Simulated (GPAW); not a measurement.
## Dielectric function and optical constants of BaF2 (Frankdicksonite)

Wanted: where BaF2 (Frankdicksonite) starts to absorb, how strongly, and its refractive index.

Main program and level: GPAW 26.7.0; DFT, PBE, plane-wave PAW (GPAW data sets), scalar-relativistic, RPA, optical limit.

**1. The starting structure**

The structure is cubic, space group Fm-3m (No. 225). The conventional cell has a = 6.200 Å, b = 6.200 Å, c = 6.200 Å, α = 90.00°, β = 90.00°, γ = 90.00°. Ba has 8 F at 2.68 Å nearest. F has 4 Ba at 2.68 Å nearest. Farther neighbours and most contacts between anions are not listed.

As a file:

```cif
data_structure
_symmetry_space_group_name_H-M 'P 1'
_symmetry_Int_Tables_number 1
_cell_length_a 4.3841
_cell_length_b 4.3841
_cell_length_c 4.3841
_cell_angle_alpha 60.000
_cell_angle_beta 60.000
_cell_angle_gamma 60.000
_cell_volume 59.58
loop_
_atom_site_label
_atom_site_type_symbol
_atom_site_fract_x
_atom_site_fract_y
_atom_site_fract_z
_atom_site_occupancy
Ba1 Ba 0.00000 0.00000 0.00000 1
F2 F 0.75000 0.75000 0.75000 1
F3 F 0.25000 0.25000 0.25000 1
```

**2. Ground state**

First the ground state: is it a metal or has it a gap?

This step: DFT, PBE, plane-wave PAW (GPAW data sets), scalar-relativistic, ground state (GPAW 26.7.0).

Input file gs.py:

```python
from ase import Atoms
from ase.dft.bandgap import bandgap
from gpaw import GPAW, PW, FermiDirac

atoms = Atoms(['Ba', 'F', 'F'],
              cell=[[0.000000000000, 3.100050000000, 3.100050000000],
                    [3.100050000000, 0.000000000000, 3.100050000000],
                    [3.100050000000, 3.100050000000, 0.000000000000]],
              scaled_positions=[[0.000000000000, 0.000000000000, 0.000000000000],
                                [0.750000000000, 0.750000000000, 0.750000000000],
                                [0.250000000000, 0.250000000000, 0.250000000000]],
              pbc=[True, True, True])
atoms.calc = GPAW(mode=PW(550), xc='PBE', kpts={'size': (7, 7, 7), 'gamma': True},
                  occupations=FermiDirac(0.05), maxiter=150, txt='gs.txt')
print('energy (eV)', atoms.get_potential_energy())
print('Fermi level (eV)', atoms.calc.get_fermi_level())
print('valence electrons', atoms.calc.get_number_of_electrons())
print('gap (eV)', bandgap(atoms.calc, output=None)[0])
print('direct gap (eV)', bandgap(atoms.calc, direct=True, output=None)[0])
atoms.calc.write('gs.gpw')
```

Command:

```bash
OMP_NUM_THREADS=1 python gs.py
```

Numbers of over 12 decimals in the logs are rounded to 6 here.

The program printed:

```text
__  _  _
 | _ |_)|_||  |
 |__||  | ||/\| - 26.7.0

Versions:
  Python: 3.12.14
  ASE:    3.29.0
  Numpy:  2.5.5
  Scipy:  1.18.1
  Libxc:  7.0.0

Input parameters:
  mode=PW(ecut=550.0),
  kpts=MonkhorstPack(size=(7, 7, 7), gamma=True),
  maxiter=150,
  occupations=Occupations(name='fermi-dirac', width=0.05, fixmagmom=False),
  xc=XC(name='PBE')

Diagonalizing LCAO Hamiltonian
Converting LCAO to pw mode

                     F

            F

       Ba

Atoms  # Å, Bohr magnetons
|   | symbol |        x |        y |        z |    initial magnetic moments |
| 0 |     Ba | 0.000000 | 0.000000 | 0.000000 | ( 0.0000,  0.0000,  0.0000) |
| 1 |      F | 4.650075 | 4.650075 | 4.650075 | ( 0.0000,  0.0000,  0.0000) |
| 2 |      F | 1.550025 | 1.550025 | 1.550025 | ( 0.0000,  0.0000,  0.0000) |

Unit cell  # Å
| periodic |        x |        y |        z |  lengths |    angles |
|      yes | 0.000000 | 3.100050 | 3.100050 | 4.384133 | 60.000000 |
|      yes | 3.100050 | 0.000000 | 3.100050 | 4.384133 | 60.000000 |
|      yes | 3.100050 | 3.100050 | 0.000000 | 4.384133 | 60.000000 |

Number of symmetries: 48
Symmetry operations  # r_c * U_cc + t_c -> r_c
|    | kind |            matrix            |
|  0 |  σ   |  1, 0, 0,  1, 0,-1,  1,-1, 0 |
|  1 |  C2  |  1, 0, 0,  1,-1, 0,  1, 0,-1 |
|  2 |  E   |  1, 0, 0,  0, 1, 0,  0, 0, 1 |
|  3 |  σ   |  1, 0, 0,  0, 0, 1,  0, 1, 0 |
|  4 |  C4  |  1, 0,-1,  1, 0, 0,  1,-1, 0 |
|  5 |  S6  |  1, 0,-1,  1,-1, 0,  1, 0, 0 |
|  6 |  σ   |  1, 0,-1,  0, 1,-1,  0, 0,-1 |
|  7 |  C3  |  1, 0,-1,  0, 0,-1,  0, 1,-1 |
|  8 |  S6  |  1,-1, 0,  1, 0, 0,  1, 0,-1 |
|  9 |  C4  |  1,-1, 0,  1, 0,-1,  1, 0, 0 |
| 10 |  C3  |  1,-1, 0,  0,-1, 1,  0,-1, 0 |
| 11 |  σ   |  1,-1, 0,  0,-1, 0,  0,-1, 1 |
| 12 |  σ   |  0, 1, 0,  1, 0, 0,  0, 0, 1 |
| 13 |  C4  |  0, 1, 0,  0, 1,-1, -1, 1, 0 |
| 14 |  C3  |  0, 1, 0,  0, 0, 1,  1, 0, 0 |
| 15 |  S6  |  0, 1, 0, -1, 1, 0,  0, 1,-1 |
| 16 |  C2  |  0, 1,-1,  1, 0,-1,  0, 0,-1 |
| 17 |  σ   |  0, 1,-1,  0, 1, 0, -1, 1, 0 |
| 18 |  S4  |  0, 1,-1,  0, 0,-1,  1, 0,-1 |
| 19 |  C4  |  0, 1,-1, -1, 1, 0,  0, 1, 0 |
| 20 |  C3  |  0, 0, 1,  1, 0, 0,  0, 1, 0 |
| 21 |  σ   |  0, 0, 1,  0, 1, 0,  1, 0, 0 |
| 22 |  S6  |  0, 0, 1,  0,-1, 1, -1, 0, 1 |
| 23 |  C4  |  0, 0, 1, -1, 0, 1,  0,-1, 1 |
| 24 |  S4  |  0, 0,-1,  1, 0,-1,  0, 1,-1 |
| 25 |  C3  |  0, 0,-1,  0, 1,-1,  1, 0,-1 |
| 26 |  C2  |  0, 0,-1,  0,-1, 0, -1, 0, 0 |
| 27 |  S6  |  0, 0,-1, -1, 0, 0,  0,-1, 0 |
| 28 |  S4  |  0,-1, 1,  1,-1, 0,  0,-1, 0 |
| 29 |  C4  |  0,-1, 1,  0, 0, 1, -1, 0, 1 |
| 30 |  C2  |  0,-1, 1,  0,-1, 0,  1,-1, 0 |
| 31 |  σ   |  0,-1, 1, -1, 0, 1,  0, 0, 1 |
| 32 |  C3  |  0,-1, 0,  1,-1, 0,  0,-1, 1 |
| 33 |  S6  |  0,-1, 0,  0, 0,-1, -1, 0, 0 |
| 34 |  S4  |  0,-1, 0,  0,-1, 1,  1,-1, 0 |
| 35 |  C2  |  0,-1, 0, -1, 0, 0,  0, 0,-1 |
| 36 |  C2  | -1, 1, 0,  0, 1, 0,  0, 1,-1 |
| 37 |  S6  | -1, 1, 0,  0, 1,-1,  0, 1, 0 |
| 38 |  S4  | -1, 1, 0, -1, 0, 1, -1, 0, 0 |
| 39 |  C3  | -1, 1, 0, -1, 0, 0, -1, 0, 1 |
| 40 |  S6  | -1, 0, 1,  0, 0, 1,  0,-1, 1 |
| 41 |  C2  | -1, 0, 1,  0,-1, 1,  0, 0, 1 |
| 42 |  C3  | -1, 0, 1, -1, 1, 0, -1, 0, 0 |
| 43 |  S4  | -1, 0, 1, -1, 0, 0, -1, 1, 0 |
| 44 |  C2  | -1, 0, 0,  0, 0,-1,  0,-1, 0 |
| 45 |  i   | -1, 0, 0,  0,-1, 0,  0, 0,-1 |
| 46 |  σ   | -1, 0, 0, -1, 1, 0, -1, 0, 1 |
| 47 |  C2  | -1, 0, 0, -1, 0, 1, -1, 1, 0 |

BZ-sampling:
  Number of BZ points: 343
  Number of IBZ points: 20

  Monkhorst-Pack size: [7, 7, 7]
  Monkhorst-Pack shift: [0, 0, 0]

K-points  # in reciprocal-cell coordinates
|     |                                coordinates |     weight |
|   0 | (  0.00000000,   0.00000000,   0.00000000) | 0.00291545 |
|   1 | (  0.14285714,   0.14285714,   0.00000000) | 0.01749271 |
|   2 | (  0.14285714,   0.14285714,   0.14285714) | 0.02332362 |
|   3 | (  0.28571429,   0.14285714,   0.14285714) | 0.03498542 |
|   4 | (  0.28571429,   0.28571429,   0.00000000) | 0.01749271 |
|   5 | (  0.28571429,   0.28571429,   0.14285714) | 0.06997085 |
|   6 | (  0.28571429,   0.28571429,   0.28571429) | 0.02332362 |
|   7 | (  0.42857143,  -0.28571429,  -0.28571429) | 0.03498542 |
|   8 | (  0.42857143,   0.28571429,  -0.42857143) | 0.13994169 |
|   9 | (  0.42857143,   0.28571429,  -0.28571429) | 0.06997085 |
| ... |                                            |            |
|  19 | (  0.42857143,   0.42857143,   0.42857143) | 0.02332362 |

Plane wave coefficients: 1807
Cutoff: 550.0 eV

Spin-components: 1 (collinear spins)
Bands:           13
Projectors:      16
Spin-degeneracy: 2
Datatype:        complex128

Parallelization:
  kpt:    1
  domain: 1
  band:   1

Density:
  Valence electrons: 24.0
  Components: 1
  Grid points: [24 24 24]
  Charge: 0.0  # |e|

Potential:
  Grid points: [24 24 24]

species:
  Ba:
    name:    Barium
    id:
    Z:       56.0
    valence: 10
    core:    46
    charge:  0.0  # [|e|]
    compensation charges:
      type: gauss
      rc: 0.37  # [Å]
      lmax: 2
    cutoffs:
      filter: 2.06  # [Å]
      core: 2.33  # [Å]
    projectors
    | kind |    occ | energy [eV] | rcut [Å] |
    |   5s |  2.000 |     -33.644 |    1.164 |
    |   6s |  2.000 |      -3.229 |    1.164 |
    |   5p |  6.000 |     -18.744 |    1.164 |
    |    p |        |       0.000 |    1.164 |
    |    d |        |       0.000 |    1.164 |
    |    d |        |      27.211 |    1.164 |

    Using partial waves for Ba as LCAO basis

  F:
    name:    Fluorine
    id:
    Z:       9.0
    valence: 7
    core:    2
    charge:  0.0  # [|e|]
    compensation charges:
      type: gauss
      rc: 0.20  # [Å]
      lmax: 2
    cutoffs:
      filter: 1.14  # [Å]
      core: 0.74  # [Å]
    projectors
    | kind |    occ | energy [eV] | rcut [Å] |
    |   2s |  2.000 |     -29.898 |    0.635 |
    |   2p |  5.000 |     -11.110 |    0.635 |
    |    s |        |      -2.687 |    0.635 |
    |    p |        |      16.102 |    0.635 |
    |    d |        |       0.000 |    0.635 |

    Using partial waves for F as LCAO basis

Reference energy: -226706.004082  # eV

eigensolver:
  PPCG
  Converge bands: occupied
  niter=2

density mixing:
  MSR1-Mixer
  Pratt-step length: 0.05
  Maximum mixing coefficient: 0.75
  Old densities: 10
  SVD Regularization: 0.005
  Good broyden scale: 1.0
  Trust region scale: 1.0
  Backstep threshold: 4.0
  History deletion threshold: 6.0
  Fourier metric: weight=20.0, sigma=0.015

occupation numbers:
  Fermi-Dirac:
    width: 0.0500  # eV

poisson solver:
  ecut: 4400.0  # eV

xc functional:
  name: PBE with 2 nearest neighbor stencil

convergence criteria:
- Maximum [total energy] change in last 3 cyles: 0.0005 eV / valence electron
- Maximum integral of absolute [dens]ity change: 0.0001 electrons / valence electron
- Maximum integral of absolute [eigenst]ate change: 4e-08 eV^2 / valence electron
maximum number of iterations: 150

SCF iterations
|iter     |      energy | eigst |  dens |
|iter:   1||  -17.802107 | -0.10 |       |
|iter:   2||  -17.563219 | -1.60 | -1.11 |
|iter:   3||  -16.888460 | -0.37 | -1.15 |
|iter:   4||  -16.913806 | -2.54 | -1.51 |
|iter:   5||  -16.933420 | -3.12 | -1.80 |
|iter:   6||  -16.934067 | -4.53 | -2.70 |
|iter:   7||  -16.934081c| -5.72 | -3.25 |
|iter:   8||  -16.934082c| -7.05 | -4.09c|
|iter:   9||  -16.934082c| -8.15c| -4.73c|

Converged in 9 steps
SCF loop duration: 12.979 s (1.442 s/step)
Energy contributions relative to reference atoms: (reference = -226706.004082)

Energy contributions:
  Kinetic:          22.242606
  Coulomb:         -21.155408
  Zero:              0.412046
  External:          0.000000
  Xc:              -18.433324
  Entropy:          -0.000000
  Spinorbit:         0.000000
  ----------------------------
  Free energy:     -16.934082
  Extrapolated:    -16.934082

dipole moment: (-37.506900, -37.506900, -37.506900)  # |e|*Ang

Fermi level: 4.040
Eigenvalues  # (at kpt = [0.000, 0.000, 0.000])
| band index |      eig [eV] | occ [0-2] |
|          0 |       -21.200 |     2.000 |
|        ... |               |           |
|          4 |        -6.063 |     2.000 |
|          5 |        -6.063 |     2.000 |
|          6 |         0.354 |     2.000 |
|          7 |         0.355 |     2.000 |
|          8 |         0.355 |     2.000 |
|          9 |         1.763 |     2.000 |
|         10 |         1.764 |     2.000 |
|         11 |         1.764 |     2.000 |
|         12 |         8.629 |     0.000 |

Gap: 6.802 eV
Transition (v -> c):
  (s=0, k=11, n=11, [0.43, 0.29, 0.14]) -> (s=0, k=0, n=12, [0.00, 0.00, 0.00])
Direct/indirect transitions are different
Direct gap: 6.865 eV
Transition at: (s=0, k=0, n=11, [0.00, 0.00, 0.00])

--- standard output ---
energy (eV) -16.934082
Fermi level (eV) 4.039756
valence electrons 24.0
gap (eV) 6.801961
direct gap (eV) 6.865469
```

Run time: 16 s. Hardware: 1 thread of Arm Neoverse N1, shared host; peak memory 0.15 GiB.

Numbers from this step:

| Quantity | Value |
| --- | --- |
| energy | -16.93 eV |
| Fermi energy | 4.040 eV |
| gap on the k-mesh | 6.802 eV |
| direct gap on the mesh | 6.865 eV |
| electrons | 24 |

There is a gap, 6.80 eV on this mesh (points off the mesh can give less), so no carriers' term is needed.

**3. Bands for the response**

At the fixed density, many empty bands are solved on the mesh of the response, since the spectrum sums over them.

This step: DFT, PBE, plane-wave PAW (GPAW data sets), scalar-relativistic, bands at fixed density (GPAW 26.7.0).

Input file nscf.py:

```python
from ase.dft.bandgap import bandgap
from gpaw import GPAW, FermiDirac

calc = GPAW('gs.gpw').fixed_density(kpts={'size': (8, 8, 8), 'gamma': True}, nbands=52, convergence={'bands': 46},
                                    occupations=FermiDirac(0.001), txt='nscf.txt')
print('gap (eV)', bandgap(calc, output=None)[0])
print('direct gap (eV)', bandgap(calc, direct=True, output=None)[0])
print('top band over the Fermi level (eV)', min(calc.get_eigenvalues(kpt=k)[45] for k in range(len(calc.get_ibz_k_points()))) - calc.get_fermi_level())
calc.write('full.gpw', mode='all')
```

Command:

```bash
OMP_NUM_THREADS=1 python nscf.py
```

The program printed:

```text
Diagonalizing LCAO Hamiltonian
Converting LCAO to pw mode
convergence criteria:
- Maximum integral of absolute [eigenst]ate change: 4e-08 eV^2 / valence electron
maximum number of iterations: 150

SCF iterations
|iter     |      energy | eigst |  dens |
|iter:   1||             | +3.71 |       |
|iter:   2||             | +2.44 |       |
|iter:   3||             | +1.49 |       |
|iter:   4||             | +0.33 |       |
|iter:   5||             | -0.79 |       |
|iter:   6||             | -1.86 |       |
|iter:   7||             | -2.77 |       |
|iter:   8||             | -3.73 |       |
|iter:   9||             | -4.41 |       |
|iter:  10||             | -4.81 |       |
|iter:  11||             | -5.08 |       |
|iter:  12||             | -5.23 |       |
|iter:  13||             | -6.05 |       |
|iter:  14||             | -6.65 |       |
|iter:  15||             | -6.92 |       |
|iter:  16||             | -7.06 |       |
|iter:  17||             | -7.21 |       |
|iter:  18||             | -7.41c|       |
SCF steps: 18
  __  _  _
 | _ |_)|_||  |
 |__||  | ||/\| - 26.7.0

Versions:
  Python: 3.12.14
  ASE:    3.29.0
  Numpy:  2.5.5
  Scipy:  1.18.1
  Libxc:  7.0.0

Input parameters:
  mode=PW(ecut=550.0),
  convergence={'bands': 46},
  gpts=array([24, 24, 24]),
  kpts=MonkhorstPack(size=(8, 8, 8), gamma=True),
  maxiter=150,
  nbands=52,
  occupations=Occupations(name='fermi-dirac', width=0.001, fixmagmom=False),
  parallel={},
  xc=XC(name='PBE')

--- standard output ---
gap (eV) 6.782356
direct gap (eV) 6.865469
top band over the Fermi level (eV) 35.089287
```

Elapsed: 1.9 min, on 1 thread; peak memory 0.2 GiB.

This step gave:

```
gap on the k-mesh : 6.782 eV
```

[end of part 1 of 2]

[Machine, clock and banner lines and Python warnings are left out of the logs.]

[Logs are printed without paths, hosts, clocks, repeated set-up lines and the standing remarks that a program may print on its own settings, such as how far it seeks lower states.]

[Hosts, paths, dates, database ids (printed as entryN), source tags and the programs' standing remarks are cut or masked in the printed files.]
